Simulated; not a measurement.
**NaCrO2: parallel and opposed starts**

Aim: find out whether NaCrO2 carries moments, and which collinear order costs least.

Main program and level: unnamed code; PBE with U = 3.5 eV on Cr d; plane-wave spin-polarised DFT, collinear, PAW, self-consistent single point; PAW set soft_1.

This is a report of a sequence of runs, with most program output left out.

## Step 1: The structure

It takes space group R-3m (No. 166, trigonal). The conventional cell has a = 2.973 Å, b = 2.973 Å, c = 15.965 Å, α = 90.00°, β = 90.00°, γ = 120.00°. Na has 6 O at 2.35 Å nearest. Cr has 6 O at 2.01 Å nearest. Nearest to O lie 3 Cr at 2.01 Å and 3 Na at 2.35 Å. Farther neighbours and most contacts between anions are not listed.

## Step 2: Order 1, typed as ferro +

The first start has every moment pointing the same way.

input.yaml reads:

```yaml
crystal:
  lattice:
    - [1.48625, 0.858087, 5.3218]
    - [-1.48625, 0.858087, 5.3218]
    - [0.0, -1.716174, 5.3218]
  atoms:
    - { symbol: Na, position: [0.5, 0.5, 0.5] }
    - { symbol: Cr, position: [0.0, 0.0, 0.0], spin: 3.0 }
    - { symbol: O, position: [0.26719628, 0.26719628, 0.26719628] }
    - { symbol: O, position: [0.73280372, 0.73280372, 0.73280372] }
magnetization:
  spin_polarized: true
kpoints:
  mp_grid: { grid: [10, 10, 10] }
hamiltonian:
  xc: pbe
  hubbard:
    sites: [{ species: Cr, l: d, u_eff: 3.5 }]
    projectors: ortho-atomic
  pseudopotentials: { kind: paw, paw: { folder: soft_1 } }
scf:
  occupations: { method: fermi_dirac, width: 0.05 }
checkpoint:
  write: ground.run
  compress: false
  write_wavefunctions: false
  write_every: 100000
output:
  write_density: true
  write_potential: true
  elf: true
  volumetric_format: npy
```

Run with:

```console
dft run input.yaml --threads 4 --pin off --max-ram 8192MiB --backend cpu --events-out ev --progress --plain --runs-dir out
```

Wall time 4.3 s (4 threads of Intel Xeon 6975P-C (Granite Rapids), shared host); peak memory 0.54 GiB; 13 s of CPU time.

Site moment by atom:

```csv
atom,site moment (μB)
Na1,0.00
Cr2,2.50
O3,-0.02
O4,-0.02
```

The run ends ferromagnetic, with moments up to 2.50 μB.

Spin density in the ac plane of the conventional cell at fractional y = 0.333, with atoms of Na and Cr and O within 0.2 Å of it.

Values in e/Å³, 24 rows by 14 columns, each cell a mean:
```
 0.1  0.1  0.1  0.1  0.1  0.1  0.0  0.0  0.0  0.0  0.0  0.0  0.0  0.1
 0.0  0.0  0.0  0.0  0.0  0.0  0.0  0.0  0.0  0.0  0.0  0.0  0.0  0.0
 0.0  0.0  0.0  0.0  0.0  0.0  0.0  0.0  0.0  0.0  0.0  0.0  0.0  0.0
 0.0  0.0  0.0  0.0  0.0  0.0  0.0  0.0  0.0  0.0  0.0  0.0  0.0  0.0
 0.0  0.0  0.0  0.0  0.0  0.0  0.0  0.0  0.0  0.0  0.0  0.0  0.0  0.0
 0.0  0.0  0.0  0.0  0.0  0.0  0.0  0.0  0.0  0.0  0.0  0.0  0.0  0.0
 0.0  0.0  0.0  0.0  0.0  0.0  0.0  0.0  0.0  0.0  0.0  0.0  0.0  0.0
 0.1  0.1  0.1  0.1  0.1  0.1  0.1  0.0  0.0  0.0  0.0  0.0  0.0  0.1
 0.1  0.2  0.2  0.2  0.1  0.1  0.0  0.0  0.0  0.0  0.0  0.0  0.0  0.0
 0.0  0.0  0.0  0.0  0.0  0.0  0.0  0.0  0.0  0.0  0.0  0.0  0.0  0.0
 0.0  0.0  0.0  0.0  0.0  0.0  0.0  0.0  0.0  0.0  0.0  0.0  0.0  0.0
 0.0  0.0  0.0  0.0  0.0  0.0  0.0  0.0  0.0  0.0  0.0  0.0  0.0  0.0
 0.0  0.0  0.0  0.0  0.0  0.0  0.0  0.0  0.0  0.0  0.0  0.0  0.0  0.0
 0.0  0.0  0.0  0.0  0.0  0.0  0.0  0.0  0.0  0.0  0.0  0.0  0.0  0.0
 0.0  0.0  0.0  0.0  0.0  0.0  0.1  0.2  0.3  0.4  0.4  0.2  0.1  0.0
 0.1  0.0  0.0  0.0  0.1  0.2  0.4  1.2  2.2  3.1  2.7  1.5  0.7  0.3
 0.1  0.0  0.0  0.0  0.0  0.1  0.3  0.8  1.6  2.3  2.0  1.1  0.5  0.2
 0.0  0.0  0.0  0.0  0.0  0.0  0.0  0.1  0.1  0.2  0.2  0.1  0.1  0.0
 0.0  0.0  0.0  0.0  0.0  0.0  0.0  0.0  0.0  0.0  0.0  0.0  0.0  0.0
 0.0  0.0  0.0  0.0  0.0  0.0  0.0  0.0  0.0  0.0  0.0  0.0  0.0  0.0
 0.0  0.0  0.0  0.0  0.0  0.0  0.0  0.0  0.0  0.0  0.0  0.0  0.0  0.0
 0.0  0.0  0.0  0.0  0.0  0.0  0.0  0.0  0.0  0.0  0.0  0.0  0.0  0.0
 0.0  0.0  0.1  0.0  0.0  0.0  0.0  0.0  0.0 -0.1 -0.1  0.0  0.0  0.0
 0.1  0.2  0.2  0.2  0.1  0.1  0.0  0.0  0.0  0.0  0.0  0.0  0.0  0.1
```
Columns run along a (3.0 Å), rows up along c (16.0 Å), edges of the conventional cell, whose origin can differ from the input's. Atoms in or near the plane, at fractional coordinates: Na at (0.67, 0.83), Cr at (0.67, 0.33), O at (0.67, 0.60), O at (0.67, 0.07).

Valence density in the ac plane of the conventional cell at fractional y = 0.333, with atoms of Na and Cr and O within 0.2 Å of it. It is the smooth field of the valence electrons, not physical close to the nuclei.

Ten steps, logarithmic in the rise over the least value, from '_' (0 e/Å³) to '@' (15 e/Å³), each cell a mean:
```
::------::::......__........
::------::::..__________....
................::::::......
__________..--##@@@@@@%%++::
__________..::**%%%%%%##==..
..::::::......__......____..
::------::::..__________....
::------::::..............::
::::::::::::--==++++++==--::
::......::--==**##%%%%##++--
..______....::====++++==--::
__........__________________
__......____________________
..::::::......____________..
::::----::::::--======--::::
::::::::::--++##@@@@@@%%**==
::::::::::::==##%%@@%%##++--
::::----::::..::::::::::..::
............________________
__........__________________
__......______............__
..______..::--++******++==::
::......::--==**##%%%%##++--
::::----::::::--======----::
```
Columns run along a (3.0 Å), rows up along c (16.0 Å), edges of the conventional cell, whose origin can differ from the input's. Atoms in or near the plane, at fractional coordinates: Na at (0.67, 0.83), Cr at (0.67, 0.33), O at (0.67, 0.60), O at (0.67, 0.07).

ELF in the ac plane of the conventional cell at fractional y = 0.333, with atoms of Na and Cr and O within 0.2 Å of it. It is the smooth field of the valence electrons, not physical close to the nuclei.

Values, 24 rows by 14 columns, each cell a mean:
```
0.19 0.22 0.24 0.24 0.21 0.17 0.13 0.10 0.09 0.10 0.10 0.10 0.11 0.14
0.47 0.58 0.62 0.60 0.52 0.38 0.23 0.10 0.05 0.03 0.04 0.07 0.15 0.29
0.26 0.40 0.47 0.44 0.32 0.19 0.11 0.12 0.16 0.18 0.17 0.13 0.09 0.12
0.05 0.04 0.07 0.06 0.05 0.13 0.34 0.50 0.47 0.42 0.45 0.51 0.44 0.22
0.07 0.10 0.14 0.12 0.07 0.09 0.26 0.43 0.46 0.45 0.45 0.44 0.34 0.17
0.37 0.50 0.56 0.54 0.42 0.26 0.12 0.06 0.07 0.08 0.08 0.07 0.10 0.19
0.43 0.51 0.55 0.54 0.46 0.34 0.21 0.09 0.05 0.04 0.04 0.08 0.16 0.28
0.15 0.19 0.21 0.20 0.17 0.13 0.12 0.14 0.17 0.18 0.18 0.15 0.12 0.12
0.18 0.16 0.20 0.19 0.18 0.27 0.44 0.61 0.66 0.67 0.67 0.64 0.54 0.34
0.40 0.18 0.09 0.13 0.31 0.58 0.76 0.77 0.64 0.50 0.56 0.73 0.79 0.70
0.22 0.09 0.04 0.05 0.15 0.34 0.56 0.73 0.78 0.79 0.79 0.75 0.64 0.46
0.07 0.12 0.15 0.13 0.07 0.04 0.07 0.17 0.27 0.32 0.30 0.21 0.12 0.06
0.06 0.08 0.09 0.09 0.06 0.04 0.03 0.02 0.02 0.03 0.03 0.02 0.03 0.04
0.35 0.41 0.43 0.42 0.38 0.29 0.19 0.11 0.08 0.07 0.07 0.09 0.13 0.23
0.43 0.55 0.60 0.58 0.48 0.33 0.21 0.19 0.26 0.32 0.29 0.21 0.17 0.23
0.15 0.19 0.22 0.21 0.17 0.20 0.33 0.55 0.71 0.79 0.76 0.62 0.42 0.24
0.22 0.28 0.33 0.31 0.22 0.19 0.25 0.45 0.61 0.70 0.66 0.51 0.35 0.23
0.48 0.59 0.63 0.62 0.53 0.36 0.21 0.14 0.18 0.21 0.20 0.16 0.18 0.29
0.25 0.28 0.30 0.29 0.26 0.20 0.13 0.07 0.06 0.05 0.06 0.07 0.11 0.18
0.05 0.09 0.12 0.12 0.08 0.04 0.02 0.02 0.03 0.04 0.04 0.03 0.02 0.02
0.05 0.07 0.10 0.10 0.07 0.08 0.16 0.32 0.43 0.49 0.47 0.36 0.22 0.10
0.30 0.12 0.05 0.08 0.23 0.45 0.66 0.77 0.78 0.76 0.77 0.79 0.74 0.58
0.36 0.18 0.11 0.12 0.27 0.53 0.73 0.76 0.64 0.51 0.57 0.73 0.77 0.66
0.16 0.19 0.23 0.20 0.15 0.18 0.30 0.48 0.56 0.59 0.58 0.51 0.39 0.24
```
Columns run along a (3.0 Å), rows up along c (16.0 Å), edges of the conventional cell, whose origin can differ from the input's. Atoms in or near the plane, at fractional coordinates: Na at (0.67, 0.83), Cr at (0.67, 0.33), O at (0.67, 0.60), O at (0.67, 0.07).

## Step 3: Start 2: antiferro q=(1/2,1/2,1/2) +−

Wavevectors q are in fractions of the reciprocal vectors of the first cell as typed.

Opposed moments come next; the k mesh has the same density, so that energies compare.

To compare like with like, the orbital state of the lowest run so far is carried over.

This order needs a doubled cell of 8 atoms.

input.yaml reads:

```yaml
crystal:
  lattice:
    - [2.9725, 1.716174, 10.6436]
    - [0.0, 1.716174, 10.6436]
    - [1.48625, -0.858087, 10.6436]
  atoms:
    - { symbol: Na, position: [0.75, 0.5, 0.5] }
    - { symbol: Na, position: [0.25, 0.5, 0.5] }
    - { symbol: Cr, position: [0.0, 0.0, 0.0], spin: 3.0 }
    - { symbol: Cr, position: [0.5, 0.0, 0.0], spin: -3.0 }
    - { symbol: O, position: [0.86640186, 0.26719628, 0.26719628] }
    - { symbol: O, position: [0.36640186, 0.26719628, 0.26719628] }
    - { symbol: O, position: [0.63359814, 0.73280372, 0.73280372] }
    - { symbol: O, position: [0.13359814, 0.73280372, 0.73280372] }
magnetization:
  spin_polarized: true
kpoints:
  mp_grid: { grid: [5, 10, 10] }
hamiltonian:
  xc: pbe
  hubbard:
    occupation_matrices:
      a1_more:
        matrix:
          - [0.992, 0.0, 0.0, 0.0, 0.0]
          - [0.0, 0.584, 0.0, 0.0, 0.3112]
          - [0.0, 0.0, 0.584, 0.3112, 0.0]
          - [0.0, 0.0, 0.3112, 0.7534, 0.0]
          - [0.0, 0.3112, 0.0, 0.0, 0.7534]
      a1_less:
        matrix:
          - [0.0806, 0.0, 0.0, 0.0, 0.0]
          - [0.0, 0.1773, 0.0, 0.0, -0.0751]
          - [0.0, 0.0, 0.1773, -0.0751, 0.0]
          - [0.0, 0.0, -0.0751, 0.1463, 0.0]
          - [0.0, -0.0751, 0.0, 0.0, 0.1463]
    sites:
      - { site: 2, l: d, u_eff: 3.5, starting_ns: [{ spin: up, occupation_matrix: a1_more }, { spin: down, occupation_matrix: a1_less }] }
      - { site: 3, l: d, u_eff: 3.5, starting_ns: [{ spin: up, occupation_matrix: a1_less }, { spin: down, occupation_matrix: a1_more }] }
    projectors: ortho-atomic
  pseudopotentials: { kind: paw, paw: { folder: soft_1 } }
scf:
  occupations: { method: fermi_dirac, width: 0.05 }
  lower_state_search: "off"
checkpoint:
  write: ground.run
  compress: false
  write_wavefunctions: false
  write_every: 100000
```

The job ended after 5 s (4 threads; peak memory 0.7 GiB).

Site moment by atom:

```csv
atom,site moment (μB)
Na1,0.00
Na2,0.00
Cr3,2.50
Cr4,-2.50
O5,0.02
O6,-0.02
O7,-0.02
O8,0.02
```

The run ends antiferromagnetic, with moments up to 2.50 μB.

## Step 4: Start 3: antiferro q=(0,0,1/2) +−

The density is converged from the given moments; the state reached depends on that start.

The shells start from the occupation matrices of the lowest run so far, in the hope that the orders share one orbital state.

This order needs a doubled cell of 8 atoms.

This run holds the same structure in another cell (a 11.183 → 5.592 Å, b 10.781 → 5.592 Å, c 10.781 → 11.183 Å, α 15.8 → 30.8°, β 15.4 → 30.8°, γ 15.4 → 30.8°).

input.yaml, the sections that differ from step 3:

```yaml
crystal:
  lattice:
    - [1.48625, 0.858087, 5.3218]
    - [-1.48625, 0.858087, 5.3218]
    - [0.0, -3.432348, 10.6436]
  atoms:
    - { symbol: Na, position: [0.5, 0.5, 0.25] }
    - { symbol: Na, position: [0.5, 0.5, 0.75] }
    - { symbol: Cr, position: [0.0, 0.0, 0.0], spin: 3.0 }
    - { symbol: Cr, position: [0.0, 0.0, 0.5], spin: -3.0 }
    - { symbol: O, position: [0.26719628, 0.26719628, 0.13359814] }
    - { symbol: O, position: [0.26719628, 0.26719628, 0.63359814] }
    - { symbol: O, position: [0.73280372, 0.73280372, 0.36640186] }
    - { symbol: O, position: [0.73280372, 0.73280372, 0.86640186] }
kpoints:
  mp_grid: { grid: [10, 10, 5] }
# magnetization, hamiltonian, scf, checkpoint: as in step 3
```

Run time: 6.4 s. Hardware: 4 threads; peak memory 1 GiB.

Site moment by atom:

```csv
atom,site moment (μB)
Na1,0.00
Na2,0.00
Cr3,2.46
Cr4,-2.46
O5,0.00
O6,0.00
O7,0.00
O8,0.00
```

The run ends antiferromagnetic, with moments up to 2.46 μB, 3.30 meV an atom below the first run in free energy.

## Step 5: Run 4 (antiferro q=(0,1/2,1/2) +−)

To compare like with like, the orbital state of the lowest run so far is carried over.

The cell is doubled to 8 atoms to hold this order.

This run holds the same structure in another cell (b 5.592 → 11.183 Å, c 11.183 → 10.781 Å, α 30.8 → 15.4°, β 30.8 → 27.0°).

input.yaml reads:

```yaml
crystal:
  lattice:
    - [1.48625, 0.858087, 5.3218]
    - [-2.9725, 1.716174, 10.6436]
    - [-1.48625, -0.858087, 10.6436]
  atoms:
    - { symbol: Na, position: [0.5, 0.0, 0.5] }
    - { symbol: Na, position: [0.5, 0.5, 0.5] }
    - { symbol: Cr, position: [0.0, 0.0, 0.0], spin: 3.0 }
    - { symbol: Cr, position: [0.0, 0.5, 0.0], spin: -3.0 }
    - { symbol: O, position: [0.26719628, 0.0, 0.26719628] }
    - { symbol: O, position: [0.26719628, 0.5, 0.26719628] }
    - { symbol: O, position: [0.73280372, 0.0, 0.73280372] }
    - { symbol: O, position: [0.73280372, 0.5, 0.73280372] }
magnetization:
  spin_polarized: true
kpoints:
  mp_grid: { grid: [10, 5, 10] }
hamiltonian:
  xc: pbe
  hubbard:
    occupation_matrices:
      a1_more:
        matrix:
          - [0.9903, 0.0, 0.0025, -0.0025, 0.0]
          - [0.0, 0.5852, 0.0, 0.0, 0.3198]
          - [0.0025, 0.0, 0.5863, 0.3112, 0.0]
          - [-0.0025, 0.0, 0.3112, 0.7501, 0.0]
          - [0.0, 0.3198, 0.0, 0.0, 0.7347]
      a1_less:
        matrix:
          - [0.0855, 0.0, -0.0001, -0.002, 0.0]
          - [0.0, 0.1896, 0.0, 0.0, -0.0787]
          - [-0.0001, 0.0, 0.1823, -0.0759, 0.0]
          - [-0.002, 0.0, -0.0759, 0.1464, 0.0]
          - [0.0, -0.0787, 0.0, 0.0, 0.1466]
    sites:
      - { site: 2, l: d, u_eff: 3.5, starting_ns: [{ spin: up, occupation_matrix: a1_more }, { spin: down, occupation_matrix: a1_less }] }
      - { site: 3, l: d, u_eff: 3.5, starting_ns: [{ spin: up, occupation_matrix: a1_less }, { spin: down, occupation_matrix: a1_more }] }
    projectors: ortho-atomic
  pseudopotentials: { kind: paw, paw: { folder: soft_1 } }
scf:
  occupations: { method: fermi_dirac, width: 0.05 }
  lower_state_search: "off"
checkpoint:
  write: ground.run
  compress: false
  write_wavefunctions: false
  write_every: 100000
```

Wall time 11 s (4 threads); peak memory 1.5 GiB; 42 s of CPU time.

The run ends antiferromagnetic, with moments up to 2.46 μB, 3.25 meV an atom below the first run in free energy.

(Part 1 of 2 ends here.)

[Logs and program files are shortened in this print: banners, set-up blocks, solver, clock and traceback lines can be left out without a mark of their own.]

[Logs are printed without paths, hosts, clocks, repeated set-up lines and the standing remarks that a program may print on its own settings, such as how far it seeks lower states.]

[Hosts, paths, dates, database ids (printed as entryN), source tags and the programs' standing remarks are cut or masked in the printed files.]

[Where a cell is said to come from a database of computed structures, the database is the Materials Project.]
